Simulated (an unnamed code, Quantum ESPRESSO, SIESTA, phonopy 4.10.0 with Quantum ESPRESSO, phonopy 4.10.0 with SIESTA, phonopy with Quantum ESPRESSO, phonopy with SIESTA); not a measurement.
# LiBe (Pm-3m): bases and programs for finite displacements

Wanted: supercells of LiBe (Pm-3m) of one size, with several sources of forces.

Calculated with Quantum ESPRESSO 7.5; DFT LDA, plane waves, GBRV ultrasoft pseudopotentials (first level).

This is a report of a sequence of runs, with most program output left out.

## Step 1: The starting structure

It takes space group Pm-3m (No. 221, cubic). Conventional cell: a = 2.811 Å, b = 2.811 Å, c = 2.811 Å, α = 90.00°, β = 90.00°, γ = 90.00°. Nearest to Li lie 8 Be at 2.43 Å. Be has 8 Li at 2.43 Å nearest. Farther neighbours are not listed.

## Step 2: A first look

A cheap run with smearing and empty bands tells whether the crystal has a gap, which sets the smearing width and the k meshes later on.

This step: DFT LDA, scalar-relativistic, plane waves, PAW; PAW set soft_1 (unnamed code).

Input file input.yaml:

```yaml
crystal:
  lattice:
    - [2.811153, 0.0, 0.0]
    - [0.0, 2.811153, 0.0]
    - [0.0, 0.0, 2.811153]
  atoms:
    - { symbol: Li, position: [0.0, 0.0, 0.0] }
    - { symbol: Be, position: [0.5, 0.5, 0.5] }
kpoints:
  mp_grid: { grid: [6, 6, 6] }
hamiltonian:
  xc: lda
  pseudopotentials: { kind: paw, paw: { folder: soft_1 }, xc_functional: pbe }
scf:
  occupations: { method: gaussian, width: 0.1 }
output:
  forces: true
  stress: true
  eigenvalues: true
```

Started as:

```sh
> dft run input.yaml --threads 4 --pin off --max-ram 9216MiB --backend cpu --events-out ev --progress --plain --runs-dir out
```

It took 0.8 s on 4 threads of Arm Neoverse V1, shared host; peak memory 0.23 GiB.

Worked out from the results:

```
pressure          : -2.480 GPa
volume per atom   : 11.11 Å³
gap on the k-mesh : 0 eV
```

No gap opens on this mesh, so smearing is kept; the start stands at -2.5 GPa.

## Step 3: Relaxing the cell, Quantum ESPRESSO LDA

A level has its own equilibrium cell, which is sought here; levels that aren't relaxed below take the first one's cell. Plane waves with GBRV ultrasoft potentials: the basis doesn't move with the atoms and converges with the cutoff.

This step: DFT LDA, plane waves, GBRV ultrasoft pseudopotentials (Quantum ESPRESSO 7.5).

Input file relax.py:

```python
import os
import numpy as np
from ase.io import read, write
from ase.calculators.espresso import Espresso, EspressoProfile
from ase.constraints import FixSymmetry
from ase.optimize import BFGS
from ase.filters import FrechetCellFilter

def calculator(label):
    return Espresso(profile=EspressoProfile(command='mpirun -n 4 pw.x -nk 4', pseudo_dir=os.path.abspath('pseudo')), directory=label,
                    pseudopotentials={'Li': 'Li.upf', 'Be': 'Be.upf'}, kpts=(14, 14, 14),
                    input_data=dict(ecutwfc=61.0, ecutrho=366.0, occupations='smearing', smearing='fd', degauss=0.00735, conv_thr=1e-10,
                                    mixing_beta=0.7, electron_maxstep=200, tprnfor=True, tstress=True))

atoms = read('POSCAR')
atoms.set_constraint(FixSymmetry(atoms, symprec=1e-3))
atoms.calc = calculator('relax')
opt = BFGS(FrechetCellFilter(atoms), trajectory='relax.traj')
if not opt.run(fmax=0.002, steps=80):
    raise RuntimeError('relaxation not converged')
print('cell', atoms.cell.cellpar().round(4), 'volume per atom', round(atoms.get_volume() / len(atoms), 4))
```

Input file POSCAR:

```
Li Be
 1.0000000000000000
     2.8111530000000000    0.0000000000000000    0.0000000000000000
     0.0000000000000000    2.8111530000000000    0.0000000000000000
     0.0000000000000000    0.0000000000000000    2.8111530000000000
 Li  Be 
   1   1
Direct
  0.0000000000000000  0.0000000000000000  0.0000000000000000
  0.5000000000000000  0.5000000000000000  0.5000000000000000
```

Started as:

```sh
> python relax.py
```

The steps of the relaxation:

```
step  energy less that of the first step (eV)  volume (Å³)
   1                                   0.0000        22.22
   2                                  -0.0014        22.13
   3                                  -0.0101        20.99
   4                                  -0.0102        21.04
```

```
conventional cell, symmetrised  before  after  change
                         a (Å)   2.811  2.761  -1.8 %
                         b (Å)   2.811  2.761  -1.8 %
                         c (Å)   2.811  2.761  -1.8 %
              volume (Å³/atom)   11.11  10.52  -5.3 %
```

The relaxed structure:

```
CELL_PARAMETERS angstrom
2.76061 0.00000 0.00000
0.00000 2.76061 0.00000
0.00000 0.00000 2.76061
ATOMIC_POSITIONS crystal
Li 0.00000 0.00000 0.00000
Be 0.50000 0.50000 0.50000
```

Numbers from this step:

* volume per atom: 10.52 Å³

The cutoff is raised for this step, since the stress converges more slowly than the forces and a low one would shrink the cell.

## Step 4: Forces on displaced supercells, Quantum ESPRESSO LDA (own cell)

Moving one atom of a 2×2×2 supercell by 0.01 Å and reading all forces gives a row of force constants; symmetry keeps the number of cells small.

Input file forces.py:

```python
import os
import numpy as np
from ase.io import read, write
from ase.calculators.espresso import Espresso, EspressoProfile
from glob import glob

def calculator(label):
    return Espresso(profile=EspressoProfile(command='mpirun -n 4 pw.x -nk 4', pseudo_dir=os.path.abspath('pseudo')), directory=label,
                    pseudopotentials={'Li': 'Li.upf', 'Be': 'Be.upf'}, kpts=(6, 6, 6),
                    input_data=dict(ecutwfc=45.0, ecutrho=270.0, occupations='smearing', smearing='fd', degauss=0.00735, conv_thr=1e-10,
                                    mixing_beta=0.7, electron_maxstep=200, tprnfor=True, tstress=False))

forces = []
for name in sorted(glob('POSCAR-*')):
    atoms = read(name, format='vasp')
    atoms.calc = calculator(name.replace('POSCAR', 'disp'))
    forces.append(atoms.get_forces())
    print(name, 'energy', round(atoms.get_potential_energy(), 6), 'eV  largest force', round(float(abs(forces[-1]).max()), 5), 'eV/A', flush=True)
np.save('forces.npy', np.array(forces))
```

Input file POSCAR:

```
Li Be
 1.0000000000000000
     2.7606107000000000    0.0000000000000000    0.0000000000000000
     0.0000000000000000    2.7606107000000000    0.0000000000000000
     0.0000000000000000    0.0000000000000000    2.7606107000000000
 Li  Be 
   1   1
Direct
  0.0000000000000000  0.0000000000000000  0.0000000000000000
  0.5000000000000000  0.5000000000000000  0.5000000000000000
```

Input file displace.py:

```python
import phonopy
from phonopy.interface.calculator import read_crystal_structure, write_supercells_with_displacements

cell, info = read_crystal_structure('POSCAR', interface_mode='vasp')
ph = phonopy.Phonopy(cell, supercell_matrix=[2, 2, 2], primitive_matrix='P')
ph.generate_displacements(distance=0.01)
write_supercells_with_displacements('vasp', ph.supercell, ph.supercells_with_displacements)
ph.save('phonopy_disp.yaml')
print(len(ph.supercells_with_displacements), 'displaced supercells of', len(ph.supercell), 'atoms')
```

Started as:

```sh
> python displace.py
> python forces.py
```

The largest force components lie between 0.037 and 0.054 eV/Å. The forces are taken at 45 Ry, well under the cutoff of the relaxation, so they carry a larger basis error.

## Step 5: Force constants by phonopy, Quantum ESPRESSO LDA (own cell)

Forces over shifts give the constants, symmetry fills in the rest, and the drift of the forces is removed so that the acoustic modes vanish at Γ. Only wavevectors that fit the supercell are exact.

Input file phonons.py:

```python
import numpy as np
import phonopy

ph = phonopy.load('phonopy_disp.yaml', produce_fc=False, is_nac=False)
f = np.load('forces.npy')
ph.forces = f - f.mean(axis=1, keepdims=True)
ph.produce_force_constants()
ph.symmetrize_force_constants()
ph.run_mesh([2, 2, 2], is_gamma_center=True)
for q, w, x in zip(ph.mesh.qpoints, ph.mesh.weights, ph.mesh.frequencies):
    print('q', np.round(q, 4), 'weight', w, 'THz', np.round(x, 3))
ph.run_mesh([15, 15, 15], is_gamma_center=True)
ph.run_thermal_properties(temperatures=[100, 300], cutoff_frequency=0.05)
for t, F, S, C in zip(*ph.thermal_properties.thermal_properties):
    print(f'T {t:.0f} K  F {F:.3f} kJ/mol  S {S:.3f} J/K/mol  Cv {C:.3f} J/K/mol')
```

Started as:

```sh
> python phonons.py
```

Numbers from this step:

* share of modes beyond 3i cm⁻¹ on the dense interpolated mesh: 0.0469
* lowest frequency on the path: -104.8 cm⁻¹
* highest optical zone-centre mode (no LO-TO term): 577.7 cm⁻¹
* lowest optical zone-centre mode: 577.7 cm⁻¹
* lowest mode on the q mesh (acoustic ones at the zone centre apart): -104.8 cm⁻¹

No LO-TO term; unit eigenvectors of the mass-weighted matrix. Modes at Γ, with each element's share of the kinetic energy:

```
mode  frequency (cm⁻¹)  symmetry  Li %  Be %
   1               0.0       T1u    44    56
   2               0.0       T1u    44    56
   3               0.0       T1u    44    56
   4             577.7       T1u    56    44
   5             577.7       T1u    56    44
   6             577.7       T1u    56    44
```

Displacements in mode 4 (577.7 cm⁻¹), the largest set to 1:
```
Li1  0.00  0.00  1.00
Be2  0.00  0.00 -0.77
```

Frequencies (cm⁻¹) at each irreducible wavevector; negative means imaginary. Frequencies by wavevector:

```
 q (fractions)  star  mode 1  mode 2  mode 3  mode 4  mode 5  mode 6
         0 0 0     1       0       0       0   577.7   577.7   577.7
      -0.5 0 0     3   126.7   405.6   405.6   442.6   442.6   455.8
   -0.5 -0.5 0     3  -104.8  -104.8   410.6   443.3   553.4   553.4
-0.5 -0.5 -0.5     1   284.7   284.7   284.7   516.4   516.4   516.4
```

Phonopy, no LO-TO term. The phonon branches at the labelled points (cm⁻¹):

```
    point  branch 1  branch 2  branch 3  branch 4  branch 5  branch 6
        Γ         0         0         0       578       578       578
  halfway        92       235       235       520       540       540
        X       127       406       406       443       443       456
  halfway       -46       242       425       427       506       524
        M      -105      -105       411       443       553       553
  halfway       -83       306       307       458       511       557
        Γ         0         0         0       578       578       578
  halfway       212       212       316       472       527       527
        R       285       285       285       516       516       516
  halfway       108       269       354       466       509       538
        X       127       406       406       443       443       456
jump to R       285       285       285       516       516       516
  halfway       176       176       373       466       539       539
        M      -105      -105       411       443       553       553
```

The phonon density of states has structure finer than the step of the table below, so its rows give means over 20 cm⁻¹, whole bins alone (the curve runs from -115 to 605 cm⁻¹). Peaks (cm⁻¹: height): Be -55.8: 0.00319, 66.4: 0.00616, 179.6: 0.00423, 261.0: 0.00889, 306.3: 0.0086, 338.0: 0.0116, 541.7: 0.0106; Li 460.2: 0.0211, 537.1: 0.0301.

Phonopy on the run's constants, 21x21x21 mesh, Gaussian sigma 5.1 cm-1. Phonon density of states against wavenumber; means over each step; values in 1/cm⁻¹/cell:

```
wavenumber (cm⁻¹)       Be       Li
             -100  0.00148   4.4e-4
              -80  0.00243   8.0e-4
              -60  0.00295   9.8e-4
              -40  0.00251   8.4e-4
              -20   8.9e-4   3.7e-4
                0   2.9e-4   1.4e-4
               20  0.00151   5.8e-4
               40  0.00248   9.1e-4
               60  0.00583  0.00175
               80  0.00505  0.00136
              100  0.00426  0.00116
              120  0.00369   9.3e-4
              140  0.00290  0.00101
              160  0.00308   9.2e-4
              180  0.00378  0.00125
              200  0.00387  0.00114
              220  0.00490  0.00154
              240  0.00600  0.00163
              260  0.00797  0.00226
              280  0.00646  0.00174
              300  0.00740  0.00189
              320  0.00739  0.00158
              340  0.00954  0.00226
              360  0.00596  0.00173
              380  0.00556  0.00171
              400  0.00491  0.00199
              420  0.00221  0.00262
              440  0.00316  0.00758
              460  0.00302   0.0195
              480  0.00319   0.0147
              500  0.00439   0.0151
              520  0.00611   0.0203
              540  0.00960   0.0271
              560  0.00459  0.00918
              580   6.4e-4   9.0e-4
```

The thermal lines of the log leave the imaginary modes out and are not taken as results.

The lowest mode on the 2×2×2 mesh, acoustic ones at Γ apart, is imaginary, 105i cm⁻¹.

## Step 6: Displaced cells, SIESTA LDA DZ

Strictly confined atomic orbitals (DZ) keep the basis small; forces then carry an error of the basis and a ripple from the real-space grid.

This step: DFT LDA, numerical atomic orbitals (DZ), PseudoDojo norm-conserving pseudopotentials converted to PSML (SIESTA 5.4.2).

Input file forces.py:

```python
import os
import numpy as np
from ase.io import read, write
from ase.units import Rydberg
from ase.calculators.siesta import Siesta
from ase.calculators.siesta.parameters import Species
from glob import glob

def calculator(label):
    return Siesta(label='siesta', directory=label, command='mpirun -n 4 siesta < PREFIX.fdf > PREFIX.out', xc='PW92', basis_set='DZ',
                  energy_shift=0.002 * Rydberg, mesh_cutoff=800 * Rydberg, spin='non-polarized', pseudo_path=os.path.abspath('pseudo'), symlink_pseudos=True,
                  species=[Species(symbol=e, basis_set='DZ', pseudopotential=e + '.psml') for e in ['Li', 'Be']],
                  fdf_arguments={'kgrid.MonkhorstPack': ['7 0 0 0.0', '0 7 0 0.0', '0 0 7 0.0'], 'SCF.DM.Tolerance': 1e-6, 'MaxSCFIterations': 200, 'SCF.MustConverge': True,
                                 'ElectronicTemperature': '0.1 eV', 'SCF.Mixer.Weight': 0.2, 'SCF.Mixer.History': 8, 'Diag.ParallelOverK': True, 'PAO.Polarization.NonPerturbative': True,
                                 'Grid.CellSampling': ['0.5 0.5 0.0', '0.5 0.0 0.5', '0.0 0.5 0.5']})

forces = []
for name in sorted(glob('POSCAR-*')):
    atoms = read(name, format='vasp')
    atoms.calc = calculator(name.replace('POSCAR', 'disp'))
    forces.append(atoms.get_forces())
    print(name, 'energy', round(atoms.get_potential_energy(), 6), 'eV  largest force', round(float(abs(forces[-1]).max()), 5), 'eV/A', flush=True)
np.save('forces.npy', np.array(forces))
```

POSCAR is that of step 4.

displace.py is that of step 4.

Started as:

```sh
> python displace.py
> python forces.py
```

Numbers from this step:

```
net force left over, by displaced cell : 2.20e-4, 8.00e-5 eV/Å
```

The largest force components lie between 0.092 and 0.098 eV/Å.

## Step 7: Force constants by phonopy, SIESTA LDA DZ

phonons.py is that of step 5.

Started as:

```sh
> python phonons.py
```

Numbers from this step:

- share of modes beyond 3i cm⁻¹ on the dense interpolated mesh: 0
- lowest frequency on the path: 0 cm⁻¹
- highest optical zone-centre mode (no LO-TO term): 686 cm⁻¹
- lowest optical zone-centre mode: 686 cm⁻¹
- lowest mode on the q mesh (acoustic ones at the zone centre apart): 122.3 cm⁻¹

No LO-TO term; unit eigenvectors of the mass-weighted matrix. The modes at Γ (shares of kinetic energy by element, %):

```
mode  frequency (cm⁻¹)  symmetry  Li %  Be %
   1               0.0       T1u    44    56
   2               0.0       T1u    44    56
   3               0.0       T1u    44    56
   4             686.0       T1u    56    44
   5             686.0       T1u    56    44
   6             686.0       T1u    56    44
```

Frequencies (cm⁻¹) at each irreducible wavevector; negative means imaginary. Frequencies by wavevector:

```
 q (fractions)  star  mode 1  mode 2  mode 3  mode 4  mode 5  mode 6
         0 0 0     1       0       0       0     686     686     686
      -0.5 0 0     3   424.4   424.4   538.8   538.8   673.6   740.8
   -0.5 -0.5 0     3   122.3   122.3   383.7   632.2   873.6   873.6
-0.5 -0.5 -0.5     1   576.5   576.5   576.5   633.7   633.7   633.7
```

Phonopy, no LO-TO term. Phonon branches along the path, in cm⁻¹:

```
    point  branch 1  branch 2  branch 3  branch 4  branch 5  branch 6
        Γ         0         0         0       686       686       686
  halfway       255       255       451       637       637       730
        X       424       424       539       539       674       741
  halfway       281       364       404       587       792       822
        M       122       122       384       632       874       874
  halfway       191       332       519       616       641       803
        Γ         0         0         0       686       686       686
  halfway       333       333       378       716       739       739
        R       576       576       576       634       634       634
  halfway       247       356       511       610       782       811
        X       424       424       539       539       674       741
jump to R       576       576       576       634       634       634
  halfway       336       336       490       633       802       802
        M       122       122       384       632       874       874
```

Phonopy on the run's constants, 21x21x21 mesh, Gaussian sigma 6.6 cm-1. The phonon density of states by wavenumber; read off at these points; values in 1/cm⁻¹/cell:

```
wavenumber (cm⁻¹)       Be       Li
              0.0   1.0e-5   1.0e-5
             25.0        0        0
             50.0   7.4e-5   5.8e-5
             75.0   9.3e-5   7.3e-5
            100.0   2.8e-4   2.1e-4
            125.0   2.2e-4   1.9e-4
            150.0   9.5e-4   8.1e-4
            175.0  0.00212  0.00183
            200.0  0.00276  0.00237
            225.0  0.00395  0.00321
            244.4  0.00628  0.00449
            250.0  0.00614  0.00430
            275.0  0.00515  0.00359
            300.0  0.00500  0.00338
            325.0  0.00471  0.00313
            350.0  0.00565  0.00344
            375.0  0.00661  0.00375
            400.0  0.00723  0.00184
            425.0  0.00764  0.00287
            450.0  0.00535  0.00217
            475.0  0.00433  0.00215
            500.0  0.00329  0.00164
            525.0  0.00340  0.00158
            550.0  0.00201  0.00190
            575.0  0.00101  0.00485
            600.0  0.00164  0.00913
            625.0  0.00259   0.0150
            650.0  0.00264  0.00612
            666.4   0.0029  0.00524
            675.0  0.00273  0.00477
            700.0  0.00203  0.00330
            725.0  0.00209  0.00313
            750.0  0.00458  0.00522
            775.0  0.00738  0.00832
            782.0   0.0078   0.0086
            800.0  0.00802  0.00791
            825.0  0.00535  0.00528
            850.0  0.00303  0.00307
            875.0   5.0e-4   5.1e-4
            900.0        0        0
```

The top of the spectrum, reached at another wavevector, goes from 578 cm⁻¹ in the first level to 874 cm⁻¹ in the same cell. The imaginary modes of the first level are gone.

## Step 8: The two compared: Quantum ESPRESSO LDA GBRV ultrasoft 45 (own cell) and SIESTA LDA DZ

Modes are matched by rank at each shared wavevector, so modes of unlike symmetry can be paired where their order differs.

Worked out from the results:

| Item | Value |
| --- | --- |
| root-mean-square difference | 210.1 cm⁻¹ |
| largest difference | 320.2 cm⁻¹ |
| root-mean-square difference on the path | 193.4 cm⁻¹ |
| largest difference on the path | 327.3 cm⁻¹ |

The 12 of 21 modes that differ most. Frequencies side by side:

```
q (reciprocal lattice)  mode  Quantum ESPRESSO LDA GBRV ultrasoft 45 (own cell) (cm⁻¹)  SIESTA LDA DZ (cm⁻¹)
              -0.5 0 0     1                                                     126.7                 424.4
              -0.5 0 0     3                                                     405.6                 538.8
              -0.5 0 0     5                                                     442.6                 673.6
              -0.5 0 0     6                                                     455.8                 740.8
           -0.5 -0.5 0     1                                                    -104.8                 122.3
           -0.5 -0.5 0     2                                                    -104.8                 122.3
           -0.5 -0.5 0     4                                                     443.3                 632.2
           -0.5 -0.5 0     5                                                     553.4                 873.6
           -0.5 -0.5 0     6                                                     553.4                 873.6
        -0.5 -0.5 -0.5     1                                                     284.7                 576.5
        -0.5 -0.5 -0.5     2                                                     284.7                 576.5
        -0.5 -0.5 -0.5     3                                                     284.7                 576.5
```

Lines: Quantum ESPRESSO LDA GBRV ultrasoft 45 (own cell). The phonon branches at the labelled points (cm⁻¹):

(Unchanged from step 5.)

The same for SIESTA LDA DZ:

```
point  branch 1  branch 2  branch 3  branch 4  branch 5  branch 6
    Γ         0         0         0       686       686       686
    X       424       424       539       539       674       741
    M       122       122       384       632       874       874
    Γ         0         0         0       686       686       686
    R       576       576       576       634       634       634
    X       424       424       539       539       674       741
    R       576       576       576       634       634       634
    M       122       122       384       632       874       874
```

Differences on the mesh leave out the acoustic modes at Γ and count each listed wavevector once.

The largest difference on the solved modes is 320.2 cm⁻¹, 55 % of the first level's highest frequency, between 553 and 874 cm⁻¹ as paired by rank.

[end of part 1 of 2]

[Host names and launcher messages were left out of these logs when they were recorded.]

[Logs are printed without paths, hosts, clocks, repeated set-up lines and the standing remarks that a program may print on its own settings, such as how far it seeks lower states.]

[Hosts, paths, dates, database ids (printed as entryN), source tags and the programs' standing remarks are cut or masked in the printed files.]
